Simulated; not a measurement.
# Al2O3 (R-3c): N_i (void), q = −1

How does the lattice of Al2O3 (R-3c) respond to N_i (void) at charge −1, and which states lie at the filling edge? The model is a cell of 80 host atoms with 1 N put in.

Program: an electronic-structure code. Level of theory: plane-wave PAW DFT, PBEsol; relaxation and single points of a defect supercell at fixed charge in a uniform background. Results are calculated unless marked as measured.

## (1) Starting point

The cell holds 81 atoms: 32 Al, 48 O and 1 N. Cell: a = 10.278 Å, b = 10.278 Å, c = 10.278 Å, α = 55.3°, β = 55.3°, γ = 55.3°. It derives from Al2O3 (space group R-3c). Nearest the centre at fractional (0.495, 0.496, 0.009): N81 at 0.00 Å, Al63 at 1.93 Å, Al12 at 1.93 Å, O47 at 1.93 Å, O10 at 1.93 Å, O59 at 1.98 Å, O28 at 1.98 Å, O75 at 2.04 Å. The cell carries charge −1.

Coordinates:

```xyz
81
Lattice="4.7733 2.7559 8.6752 -4.7733 2.7559 8.6752 0.0000 -5.5117 8.6752" Properties=species:S:1:pos:R:3 pbc="T T T"
Al    0.0000    0.0000    8.4317
Al    0.0000    0.0000   11.0876
Al    0.0000    0.0000    1.9253
Al    0.0000    0.0000    4.5811
O     0.9268   -1.3779    5.4220
O     1.6567    0.1137    7.5908
O    -1.6567   -0.1137    5.4220
O     0.7299    1.4916    5.4220
O    -0.7299   -1.4916    7.5908
O    -0.9268    1.3779    7.5908
Al    0.0000   -2.7559   12.7694
Al    0.0000   -2.7559   15.4252
Al    0.0000   -2.7559    6.2629
Al    0.0000   -2.7559    8.9188
O     0.9268   -4.1338    9.7597
O     1.6567   -2.6422   11.9285
O    -1.6567   -2.8696    9.7597
O     0.7299   -1.2642    9.7597
O    -0.7299   -4.2475   11.9285
O    -0.9268   -1.3779   11.9285
Al   -2.3867    1.3779   12.7694
Al   -2.3867    1.3779   15.4252
Al   -2.3867    1.3779    6.2629
Al   -2.3867    1.3779    8.9188
O    -1.4598    0.0000    9.7597
O    -0.7299    1.4916   11.9285
O    -4.0434    1.2642    9.7597
O    -1.6567    2.8696    9.7597
O    -3.1166   -0.1137   11.9285
O    -3.3135    2.7559   11.9285
Al   -2.3867   -1.3779   17.1070
Al   -2.3867   -1.3779   19.7628
Al   -2.3867   -1.3779   10.6005
Al   -2.3867   -1.3779   13.2564
O    -1.4598   -2.7559   14.0973
O    -0.7299   -1.2642   16.2661
O    -4.0434   -1.4916   14.0973
O    -1.6567    0.1137   14.0973
O    -3.1166   -2.8696   16.2661
O    -3.3135    0.0000   16.2661
Al    2.3867    1.3779   12.7694
Al    2.3867    1.3779   15.4252
Al    2.3867    1.3779    6.2629
Al    2.3867    1.3779    8.9188
O     3.3135    0.0000    9.7597
O     4.0434    1.4916   11.9285
O     0.7299    1.2642    9.7597
O     3.1166    2.8696    9.7597
O     1.6567   -0.1137   11.9285
O     1.4598    2.7559   11.9285
Al    2.3867   -1.3779   17.1070
Al    2.3867   -1.3779   19.7628
Al    2.3867   -1.3779   10.6005
Al    2.3867   -1.3779   13.2564
O     3.3135   -2.7559   14.0973
O     4.0434   -1.2642   16.2661
O     0.7299   -1.4916   14.0973
O     3.1166    0.1137   14.0973
O     1.6567   -2.8696   16.2661
O     1.4598    0.0000   16.2661
Al    0.0000    2.7559   17.1070
Al    0.0000    2.7559   19.7628
Al    0.0000    2.7559   10.6005
Al    0.0000    2.7559   13.2564
O     0.9268    1.3779   14.0973
O     1.6567    2.8696   16.2661
O    -1.6567    2.6422   14.0973
O     0.7299    4.2475   14.0973
O    -0.7299    1.2642   16.2661
O    -0.9268    4.1338   16.2661
Al    0.0000    0.0000   21.4446
Al    0.0000    0.0000   24.1004
Al    0.0000    0.0000   14.9382
Al    0.0000    0.0000   17.5940
O     0.9268   -1.3779   18.4349
O     1.6567    0.1137   20.6037
O    -1.6567   -0.1137   18.4349
O     0.7299    1.4916   18.4349
O    -0.7299   -1.4916   20.6037
O    -0.9268    1.3779   20.6037
N    -0.0052    2.6795    8.6753
```

Known beforehand: the electronic dielectric constant, (3.29, 3.29, 3.26), and the static one, (9.66, 9.66, 11.75), from a response run on this crystal (DFPT, PBEsol) at that run's own cell.

The cell's shortest repeat is 9.5 Å.

## (2) Relaxation, PBEsol

Each atom starts 0.05 Å or so off its site in a random direction. Forces are taken at one point at (¼, ¼, ¼). The cell holds 1 electron more than the neutral one, with a uniform background that keeps it neutral on the whole.

A first try with fixed occupations did not converge (120 cycles in all, 64 s). This run has a Fermi–Dirac width of 0.01 eV.

File qm1.relax_smeared/input.yaml:

```yaml
crystal:
  lattice:
    - [2.38665266, 1.37793456, 4.33762254]
    - [-2.38665266, 1.37793456, 4.33762254]
    - [0.0, -2.75586912, 4.33762254]
  atoms:
    - { symbol: Al, position: [0.6479532, 0.6479532, 0.6479532] }
    - { symbol: Al, position: [0.8520468, 0.8520468, 0.8520468] }
    - { symbol: Al, position: [0.1479532, 0.1479532, 0.1479532] }
    - { symbol: Al, position: [0.3520468, 0.3520468, 0.3520468] }
    - { symbol: O, position: [0.44416831, 0.05583169, 0.75] }
    - { symbol: O, position: [0.94416831, 0.25, 0.55583169] }
    - { symbol: O, position: [0.05583169, 0.75, 0.44416831] }
    - { symbol: O, position: [0.75, 0.44416831, 0.05583169] }
    - { symbol: O, position: [0.25, 0.55583169, 0.94416831] }
    - { symbol: O, position: [0.55583169, 0.94416831, 0.25] }
  supercell: [2, 2, 2]
  defects:
    - { interstitial: { symbol: "N", position: [0.494839, 0.495925, 0.009237] } }
total_charge: -1
basis:
  ecutwfc: 420
  xc_grid: 2
hamiltonian:
  xc: pbesol
  pseudopotentials: { kind: paw, paw: { folder: soft_1 }, xc_functional: pbe }
kpoints:
  mp_grid: { grid: [1, 1, 1], shift: [0.25, 0.25, 0.25] }
scf:
  occupations: { method: fermi_dirac, width: 0.01 }
  max_iter: 60
output:
  forces: true
  charged_corrections: { epsilon: [3.29, 3.29, 3.26], static_epsilon: [9.66, 9.66, 11.75] }
relax:
  f_tol: 0.02
  max_steps: 80
  random_displacement: { amplitude: 0.05, seed: 6855 }
checkpoint:
  write: "../qm1.relax_smeared.run"
  compress: false
  write_wavefunctions: true
  write_every: 100000
```

Started as:

```sh
$ dft run input.yaml --threads 4 --pin off --max-ram 7536MiB --backend cpu --events-out ev --progress --plain --runs-dir out
```

Numbers of over 12 decimals in the logs are rounded to 6 here.

The program printed:

```text
[... repeated set-up lines and file paths are left out, and long positions are rounded to six places ...]
Engine: dft, aarch64-unknown-linux-gnu
Pseudopotentials: kind: paw
Pseudopotential: Al, paw, valence charge 3, recommended cutoff 420 eV (normal), soft_1/Al.paw
Pseudopotential: O, paw, valence charge 6, recommended cutoff 420 eV (normal), soft_1/O.paw
Pseudopotential: N, paw, valence charge 5, recommended cutoff 420 eV (normal), soft_1/N.paw
Functional definition: PBEsol
  exchange = pbesol_x
  correlation = pbesol_c
Crystal: 81 atoms, lattice volume = 684.717 Å³
Basis set: ecut = 420 eV, 13355 PW (Γ), exchange–correlation on 144×144×144 points (8 copies of the dense FFT grid, shifted against one another)
Bands: 276, of which v1, the nominal top of the filled ones, is band 195 counted from 1 (194 counted from 0)
Symmetry: 1 space group operations
k-points: 1
Non-local potential: Al, projectors of the file, l = 0: 2, l = 1: 2, l = 2: 1
Non-local potential: O, projectors of the file, l = 0: 2, l = 1: 2, l = 2: 1
Non-local potential: N, projectors of the file, l = 0: 2, l = 1: 2, l = 2: 1
PAW form: soft (Blöchl's): semilocal exchange-correlation on the pseudo side does not see the compensation charge
PAW frozen core: Al, regenerated for the run's functional, and the local potential with it (the file was generated under x = pbe(κ = 0.804, μ = 0.219515), c = pbe(β = 0.066725))
PAW frozen core: O, regenerated for the run's functional, and the local potential with it (the file was generated under x = pbe(κ = 0.804, μ = 0.219515), c = pbe(β = 0.066725))
PAW frozen core: N, regenerated for the run's functional, and the local potential with it (the file was generated under x = pbe(κ = 0.804, μ = 0.219515), c = pbe(β = 0.066725))
PAW one-centre angular grid: Al, 110 points (default); XC on 64 Gauss nodes
PAW one-centre angular grid: O, 110 points (default); XC on 64 Gauss nodes
PAW one-centre angular grid: N, 110 points (default); XC on 64 Gauss nodes
Initial density: superposition of atomic densities (chi_scale 0.1, normalization cell, long waves kept (reshape's long-wave potential 0.05 eV rms))
Initial wavefunctions: pseudopotential atomic-orbital guess
Functional: x = pbesol(κ = 0.804, μ = 0.123457), c = pbesol(β = 0.046)
SCF iter   1: F=—  HF=-44208.824676 eV  |F-HF|=—  |Δ(HF+E_count)|=         —  Δρ=1.18e-1  dr2=9.16e1  ethr=3.10e-3  ⟨swp⟩=6.0  Hψ=1173  notcnv=0  defer=62
preconditioner: auto → Resta (q_TF=auto, 2.484 Å⁻¹)  ε∞=3.4  [insulator: Δε(μ)=0.265 eV  Ē_g=18.053 eV  σ=0.010 eV  W_gap=1.00  n_scr=174 (ndim 8)  ℏωp=28.0 eV  f_vac=0.000  D(μ)=0.00/eV (n_scr^D=0)  ε∞_Penn≈3.4]
SCF iter   2: F=—  HF=-44186.965542 eV  |F-HF|=—  |Δ(HF+E_count)|=    2.19e1  Δρ=5.65e-2  dr2=1.64e1  ethr=3.10e-3  ⟨swp⟩=3.0  Hψ=507  notcnv=0  defer=76
SCF iter   3: F=—  HF=-44184.312045 eV  |F-HF|=—  |Δ(HF+E_count)|=    2.65e0  Δρ=4.47e-2  dr2=5.44e0  ethr=3.10e-3  ⟨swp⟩=2.0  Hψ=470  notcnv=0  defer=76
SCF iter   4: F=—  HF=-44183.296753 eV  |F-HF|=—  |Δ(HF+E_count)|=    1.02e0  Δρ=2.61e-2  dr2=1.77e0  ethr=1.39e-3  ⟨swp⟩=2.0  Hψ=467  notcnv=0  defer=76
SCF iter   5: F=—  HF=-44183.580444 eV  |F-HF|=—  |Δ(HF+E_count)|=   2.84e-1  Δρ=3.37e-2  dr2=1.28e1  ethr=4.53e-4  ⟨swp⟩=3.0  Hψ=353  notcnv=0  defer=76  recentre
SCF iter   6: F=—  HF=-44183.456316 eV  |F-HF|=—  |Δ(HF+E_count)|=   1.24e-1  Δρ=3.32e-2  dr2=1.48e1  ethr=4.53e-4  ⟨swp⟩=2.0  Hψ=319  notcnv=0  defer=76
SCF iter   7: F=—  HF=-44183.333735 eV  |F-HF|=—  |Δ(HF+E_count)|=   1.23e-1  Δρ=3.12e-2  dr2=1.23e1  ethr=4.53e-4  ⟨swp⟩=2.0  Hψ=201  notcnv=0  defer=76
SCF iter   8: F=—  HF=-44183.094106 eV  |F-HF|=—  |Δ(HF+E_count)|=   2.40e-1  Δρ=2.53e-2  dr2=2.34e0  ethr=4.53e-4  ⟨swp⟩=2.0  Hψ=201  notcnv=0  defer=76
SCF iter   9: F=—  HF=-44183.056764 eV  |F-HF|=—  |Δ(HF+E_count)|=   3.73e-2  Δρ=2.34e-2  dr2=8.73e0  ethr=4.53e-4  ⟨swp⟩=2.0  Hψ=349  notcnv=0  defer=76  recentre
SCF iter  10: F=—  HF=-44183.059323 eV  |F-HF|=—  |Δ(HF+E_count)|=   2.56e-3  Δρ=1.95e-2  dr2=8.74e-1  ethr=4.53e-4  ⟨swp⟩=3.0  Hψ=320  notcnv=0  defer=75
SCF iter  11: F=—  HF=-44183.104849 eV  |F-HF|=—  |Δ(HF+E_count)|=   4.55e-2  Δρ=2.56e-2  dr2=2.48e0  ethr=2.24e-4  ⟨swp⟩=2.0  Hψ=350  notcnv=0  defer=75  recentre
SCF iter  12: F=—  HF=-44182.988967 eV  |F-HF|=—  |Δ(HF+E_count)|=   1.16e-1  Δρ=1.30e-2  dr2=8.88e-1  ethr=2.24e-4  ⟨swp⟩=2.0  Hψ=350  notcnv=0  defer=75
SCF iter  13: F=—  HF=-44183.046418 eV  |F-HF|=—  |Δ(HF+E_count)|=   5.75e-2  Δρ=2.73e-2  dr2=1.83e0  ethr=2.24e-4  ⟨swp⟩=2.0  Hψ=348  notcnv=0  defer=75
SCF iter  14: F=—  HF=-44182.961100 eV  |F-HF|=—  |Δ(HF+E_count)|=   8.53e-2  Δρ=8.66e-3  dr2=5.10e-1  ethr=2.24e-4  ⟨swp⟩=1.0  Hψ=201  notcnv=0  defer=75
SCF iter  15: F=—  HF=-44182.958257 eV  |F-HF|=—  |Δ(HF+E_count)|=   2.84e-3  Δρ=6.81e-3  dr2=1.09e-1  ethr=1.31e-4  ⟨swp⟩=1.0  Hψ=201  notcnv=0  defer=75
SCF iter  16: F=—  HF=-44182.959671 eV  |F-HF|=—  |Δ(HF+E_count)|=   1.41e-3  Δρ=9.22e-3  dr2=2.37e-1  ethr=2.80e-5  ⟨swp⟩=1.0  Hψ=201  notcnv=0  defer=75
SCF iter  17: F=—  HF=-44182.956563 eV  |F-HF|=—  |Δ(HF+E_count)|=   3.11e-3  Δρ=4.60e-3  dr2=5.86e-2  ethr=2.80e-5  ⟨swp⟩=1.0  Hψ=318  notcnv=0  defer=75
SCF iter  18: F=—  HF=-44182.955937 eV  |F-HF|=—  |Δ(HF+E_count)|=   6.26e-4  Δρ=3.01e-3  dr2=2.09e-2  ethr=1.50e-5  ⟨swp⟩=1.0  Hψ=201  notcnv=0  defer=75
SCF iter  19: F=—  HF=-44182.955637 eV  |F-HF|=—  |Δ(HF+E_count)|=   3.00e-4  Δρ=1.71e-3  dr2=6.86e-3  ethr=5.37e-6  ⟨swp⟩=1.0  Hψ=201  notcnv=0  defer=75
SCF iter  20: F=—  HF=-44182.955965 eV  |F-HF|=—  |Δ(HF+E_count)|=   3.28e-4  Δρ=6.77e-4  dr2=2.44e-3  ethr=1.76e-6  ⟨swp⟩=1.0  Hψ=201  notcnv=0  defer=75
SCF iter  21: F=—  HF=-44182.955947 eV  |F-HF|=—  |Δ(HF+E_count)|=   1.81e-5  Δρ=5.83e-4  dr2=1.85e-3  ethr=6.26e-7  ⟨swp⟩=1.0  Hψ=201  notcnv=0  defer=75
SCF iter  22: F=—  HF=-44182.955922 eV  |F-HF|=—  |Δ(HF+E_count)|=   2.48e-5  Δρ=2.02e-4  dr2=4.59e-4  ethr=4.74e-7  ⟨swp⟩=1.0  Hψ=201  notcnv=0  defer=75
SCF iter  23: F=—  HF=-44182.955913 eV  |F-HF|=—  |Δ(HF+E_count)|=   9.58e-6  Δρ=8.31e-5  dr2=1.65e-5  ethr=1.18e-7  ⟨swp⟩=1.0  Hψ=201  notcnv=0  defer=75
SCF iter  24: F=-44182.955912 eV  HF=-44182.955912 eV  |F-HF|=2.44e-7  |Δ(HF+E_count)|=   2.97e-7  Δρ=1.44e-5  dr2=5.12e-7  ethr=2.56e-9  ⟨swp⟩=3.0  Hψ=479  notcnv=0
SCF 1 converged in 24 iterations: F = -44182.955912 eV  dr2 = 5.12e-7
  greatest PAW one-centre occupation: 0.870 electrons in one spin orbital (limit 2), on the N atom at site 80 (counted from 0), in its partial waves of l = 0
[...]
relax step   7: F+E_penalty+E_count = -44189.42712044 eV  Δ(F+E_penalty+E_count) = -3.074e-2 eV  max|allowed force component| = 4.931e-1 eV/Å  Δτ_max = 0.0334 Å  (6 SCF iters, dr2 threshold 1.02e-5 eV, accepted)
relax step   8: F+E_penalty+E_count = -44189.55801960 eV  Δ(F+E_penalty+E_count) = -1.309e-1 eV  max|allowed force component| = 1.224e0 eV/Å  Δτ_max = 0.1950 Å  (6 SCF iters, dr2 threshold 1.00e-4 eV, accepted)
relax step   9: F+E_penalty+E_count = -44189.77861626 eV  Δ(F+E_penalty+E_count) = -2.206e-1 eV  max|allowed force component| = 1.409e0 eV/Å  Δτ_max = 0.1945 Å  (6 SCF iters, dr2 threshold 1.00e-4 eV, accepted)
relax step  10: F+E_penalty+E_count = -44190.49232539 eV  Δ(F+E_penalty+E_count) = -7.137e-1 eV  max|allowed force component| = 1.871e0 eV/Å  Δτ_max = 0.2000 Å  (6 SCF iters, dr2 threshold 1.00e-4 eV, accepted)
relax step  11: F+E_penalty+E_count = -44190.79183385 eV  Δ(F+E_penalty+E_count) = -2.995e-1 eV  max|allowed force component| = 1.100e0 eV/Å  Δτ_max = 0.1961 Å  (6 SCF iters, dr2 threshold 1.00e-4 eV, accepted)
relax step  12: F+E_penalty+E_count = -44191.18792305 eV  Δ(F+E_penalty+E_count) = -3.961e-1 eV  max|allowed force component| = 1.034e0 eV/Å  Δτ_max = 0.2000 Å  (6 SCF iters, dr2 threshold 1.00e-4 eV, accepted)
relax step  13: F+E_penalty+E_count = -44191.21553069 eV  Δ(F+E_penalty+E_count) = -2.761e-2 eV  max|allowed force component| = 2.170e0 eV/Å  Δτ_max = 0.1949 Å  (6 SCF iters, dr2 threshold 1.00e-4 eV, accepted)
relax step  14: F+E_penalty+E_count = -44191.36361403 eV  Δ(F+E_penalty+E_count) = -1.481e-1 eV  max|allowed force component| = 5.192e-1 eV/Å  Δτ_max = 0.2000 Å  (6 SCF iters, dr2 threshold 1.00e-4 eV, accepted)
relax step  15: F+E_penalty+E_count = -44191.40919822 eV  Δ(F+E_penalty+E_count) = -4.558e-2 eV  max|allowed force component| = 1.581e-1 eV/Å  Δτ_max = 0.0996 Å  (6 SCF iters, dr2 threshold 1.68e-5 eV, accepted)
relax step  16: F+E_penalty+E_count = -44191.41361392 eV  Δ(F+E_penalty+E_count) = -4.416e-3 eV  max|allowed force component| = 4.345e-2 eV/Å  Δτ_max = 0.0169 Å  (5 SCF iters, dr2 threshold 1.56e-6 eV, accepted)
relax step  17: F+E_penalty+E_count = -44191.41374537 eV  Δ(F+E_penalty+E_count) = -1.315e-4 eV  max|allowed force component| = 6.271e-2 eV/Å  Δτ_max = 0.0190 Å  (6 SCF iters, accepted)
relax step  18: F+E_penalty+E_count = -44191.41390408 eV  Δ(F+E_penalty+E_count) = -1.587e-4 eV  max|allowed force component| = 2.023e-2 eV/Å  Δτ_max = 0.0044 Å  (5 SCF iters, accepted)
relax step  19: F+E_penalty+E_count = -44191.41399839 eV  Δ(F+E_penalty+E_count) = -9.431e-5 eV  max|allowed force component| = 2.132e-2 eV/Å  Δτ_max = 0.0146 Å  (6 SCF iters, accepted)
SCF iter   1: F=—  HF=-44191.413685 eV  |F-HF|=—  |Δ(HF+E_count)|=         —  Δρ=2.10e-4  dr2=2.60e-4  ethr=4.03e-7  ⟨swp⟩=5.0  Hψ=652  notcnv=0  defer=77
SCF iter   2: F=—  HF=-44191.413620 eV  |F-HF|=—  |Δ(HF+E_count)|=   6.46e-5  Δρ=9.68e-5  dr2=5.21e-5  ethr=6.66e-8  ⟨swp⟩=2.0  Hψ=465  notcnv=0  defer=77
SCF iter   3: F=—  HF=-44191.414085 eV  |F-HF|=—  |Δ(HF+E_count)|=   4.65e-4  Δρ=3.29e-5  dr2=6.53e-6  ethr=1.34e-8  ⟨swp⟩=2.0  Hψ=394  notcnv=0  defer=77
SCF iter   4: F=—  HF=-44191.414083 eV  |F-HF|=—  |Δ(HF+E_count)|=   1.47e-6  Δρ=9.07e-6  dr2=4.58e-7  ethr=1.67e-9  ⟨swp⟩=2.0  Hψ=394  notcnv=0  defer=77
SCF iter   5: F=-44191.414083 eV  HF=-44191.414083 eV  |F-HF|=5.48e-8  |Δ(HF+E_count)|=   7.10e-8  Δρ=3.81e-6  dr2=8.69e-8  ethr=2.56e-11  ⟨swp⟩=4.0  Hψ=817  notcnv=0
SCF 20 converged in 5 iterations: F = -44191.414083 eV  dr2 = 8.69e-8
relax step  20: F+E_penalty+E_count = -44191.41408318 eV  Δ(F+E_penalty+E_count) = -8.480e-5 eV  max|allowed force component| = 1.412e-2 eV/Å  Δτ_max = 0.0083 Å  (5 SCF iters, accepted)
NSCF: frozen V_eff on 1 k-points
the band table was solved once a step of the walk had ended and its energy, with any forces and stress, was formed, with the checks that follow a solve (1278 applications of the Hamiltonian). They found nothing against the state; [...]
SCF converged after 5 iterations
Free energy (F): -44191.414083 eV
Harris-Foulkes:  -44191.414083 eV  (|F-HF|=5.48e-8)
Internal energy: -44191.414083 eV  (E = F + TS)
E sigma→0 (E₀):  -44191.414083 eV
Fermi energy:    11.938539 eV
--- Per-component energies (eV) ---
  E_band       = 519.152720
  E_kinetic    = 9257.993629
  E_local      = -15821.194892  (includes V_loc(G=0)·N_el)
  E_nonlocal   = 2871.704138
  E_hartree    = 5985.678364
  E_xc         = -4753.650781
  E_vxc        = -5508.378569  (∫ρ·V_xc dr)
  E_paw        = -22307.640397  (= ΣΔE_a)
  E_vpaw       = -2252.362856  (= ΣTr[D̂ρ^β])
  E_aug_tail   = 0.038958  (compensation charges beyond the density's cutoff)
  E_ewald      = -19426.677472
  E_core_change = 2.334369  (= ΣΔE_core)
  E_smearing   = -0.000000  (= −TS)
  E_closure    = -0.000000  (closes the sum)
  E_deformation_potential = -18.718550  (in the stress; not in F)
  Σ components = -44191.414083   (vs F -44191.414083, Δ=0.00e0)
--- Forces (eV/Å), atoms counted from 1 ---
  atom   1  Al    -0.00270570     0.00667662     0.00134904
  atom   2  Al    -0.00021386    -0.00040765     0.00096412
  [... 7 atoms left out ...]
  atom  10  O     -0.00359696    -0.00655770    -0.01412010
  [... 1 atom left out ...]
  atom  12  Al     0.00147705    -0.00560426     0.00308938
  [... 15 atoms left out ...]
  atom  28  O     -0.00660575     0.00708334     0.00493847
  [... 7 atoms left out ...]
  atom  36  O     -0.00042617     0.00378324     0.00372650
  [... 10 atoms left out ...]
  atom  47  O      0.00516110    -0.00679358     0.00062135
  [... 11 atoms left out ...]
  atom  59  O      0.00428815    -0.00021305    -0.00140926
  [... 3 atoms left out ...]
  atom  63  Al     0.00139564    -0.00172306    -0.00101697
  [... 11 atoms left out ...]
  atom  75  O     -0.00058471     0.00402282    -0.00131340
  [... 5 atoms left out ...]
  atom  81  N      0.00012617     0.00426145     0.00105640
  max |Σ_I F_I| component: 2.92e-4 eV/Å
--- Charged-cell corrections in eV (Makov–Payne, q = -1.000 e, ε = [9.660, 9.660, 11.750]) ---
  F (periodic)     = -44191.414083  (uncorrected; the corrections below are reported, never added to it)
  E_corr1          = +0.228800  (monopole, q²α_M/2ε̄L, of the cell on which ε is isotropic)
  F Makov-Payne    = -44191.185283  (F + E_corr1; no measured alignment; for a localised charge, not one spread in a band: unchecked)
  no potential alignment in this run, which stands beside a crystal: run the host's input off dft write-host-input, and read the two finished runs by dft place-levels (neither reads a slab, a wire or a sheet, whose cell leaves a vacuum)
--- Band table (eV) ---
  k-point 0: bands = ["-12.1061", "-11.3700", "-10.9278", "-10.5377", [... 268 left out ...] "20.6486", "20.7016", "20.7845", "20.8301"]
--- Relaxed structure (20 steps of the walk, 20 accepted, 0 SCFs on fresh bases) ---
  F+E_penalty+E_count = -44191.41408318 eV   max|allowed force component| = 1.412e-2 eV/Å
  atoms:
    - { symbol: Al, position: [0.334455, 0.316584, 0.324904] }
    - { symbol: Al, position: [0.433643, 0.424152, 0.427493] }
    [... 7 atoms left out ...]
    - { symbol: O, position: [0.216630, 0.500823, 0.160073] }
    [... 1 atom left out ...]
    - { symbol: Al, position: [0.451923, 0.418514, 0.907964] }
    [... 15 atoms left out ...]
    - { symbol: O, position: [0.359600, 0.740275, 0.027218] }
    [... 7 atoms left out ...]
    - { symbol: O, position: [0.475211, 0.631435, 0.765617] }
    [... 10 atoms left out ...]
    - { symbol: O, position: [0.563820, 0.348910, 0.243455] }
    [... 11 atoms left out ...]
    - { symbol: O, position: [0.650774, 0.260188, 0.959613] }
    [... 3 atoms left out ...]
    - { symbol: Al, position: [0.539029, 0.553295, 0.075207] }
    [... 11 atoms left out ...]
    - { symbol: O, position: [0.717928, 0.525897, 0.876693] }
    [... 5 atoms left out ...]
    - { symbol: N, position: [0.402343, 0.441939, 0.092728] }
```

The job ended after 3.1 min (4 threads of Arm Neoverse V1, shared host; peak memory 1.4 GiB; 12 min of CPU time).

Step by step:

| step | energy less that of the first step (eV) | largest force component (eV/Å) |
| --- | --- | --- |
| 1 | 0.0000 | 5.3368 |
| 2 | -4.5672 | 2.5907 |
| 3 | -5.6018 | 2.7393 |
| 4 | -6.3105 | 1.0926 |
| 5 | -6.4184 | 0.3573 |
| 6 | -6.4405 | 0.3091 |
| 7 | -6.4712 | 0.4931 |
| 8 | -6.6021 | 1.2239 |
| 9 | -6.8227 | 1.4092 |
| 10 | -7.5364 | 1.8708 |
| 11 | -7.8359 | 1.1003 |
| 12 | -8.2320 | 1.0341 |
| 13 | -8.2596 | 2.1701 |
| 14 | -8.4077 | 0.5192 |
| 15 | -8.4533 | 0.1581 |
| 16 | -8.4577 | 0.0434 |
| 17 | -8.4578 | 0.0627 |
| 18 | -8.4580 | 0.0202 |
| 19 | -8.4581 | 0.0213 |
| 20 | -8.4582 | 0.0141 |

The atoms that moved most (Å, from the sites as typed, ahead of the random displacement):

| atom | dx | dy | dz | length |
| --- | --- | --- | --- | --- |
| N81 | -0.184 | -0.863 | -0.546 | 1.038 |
| O10 | -0.430 | -0.282 | 0.022 | 0.515 |
| Al63 | -0.069 | -0.159 | -0.472 | 0.503 |
| O47 | 0.295 | -0.090 | 0.271 | 0.411 |
| O59 | 0.207 | 0.092 | -0.038 | 0.230 |
| Al12 | 0.159 | 0.151 | 0.003 | 0.219 |
| O66 | -0.155 | -0.053 | -0.017 | 0.165 |
| O28 | -0.161 | 0.012 | 0.018 | 0.162 |

The largest force component ends at 0.0141 eV/Å, within the tolerance of 0.02 eV/Å. The energy fell by 8.46 eV, counted from the randomly displaced start.

Neighbours of N81 at the end:

| atom | distance (Å) |
| --- | --- |
| O10 | 1.466 |
| Al12 | 1.790 |
| Al1 | 1.864 |
| Al63 | 2.150 |
| O59 | 2.322 |
| O47 | 2.346 |
| Al24 | 2.520 |
| O28 | 2.551 |

Among the atoms that came to bonding distance: O10–N81 1.47 Å (from 1.93).

[end of part 1 of 2]

[Logs are printed without paths, hosts, clocks, repeated set-up lines and the standing remarks that a program may print on its own settings, such as how far it seeks lower states.]

[Hosts, paths, dates, database ids (printed as entryN), source tags and the programs' standing remarks are cut or masked in the printed files.]

[A defect's name tells the site on which it was built; relaxed atoms can leave that site.]

[For some hosts the program warned that the k-mesh of the response run may be too coarse for force constants and the static dielectric constant; such warnings are not shown here.]
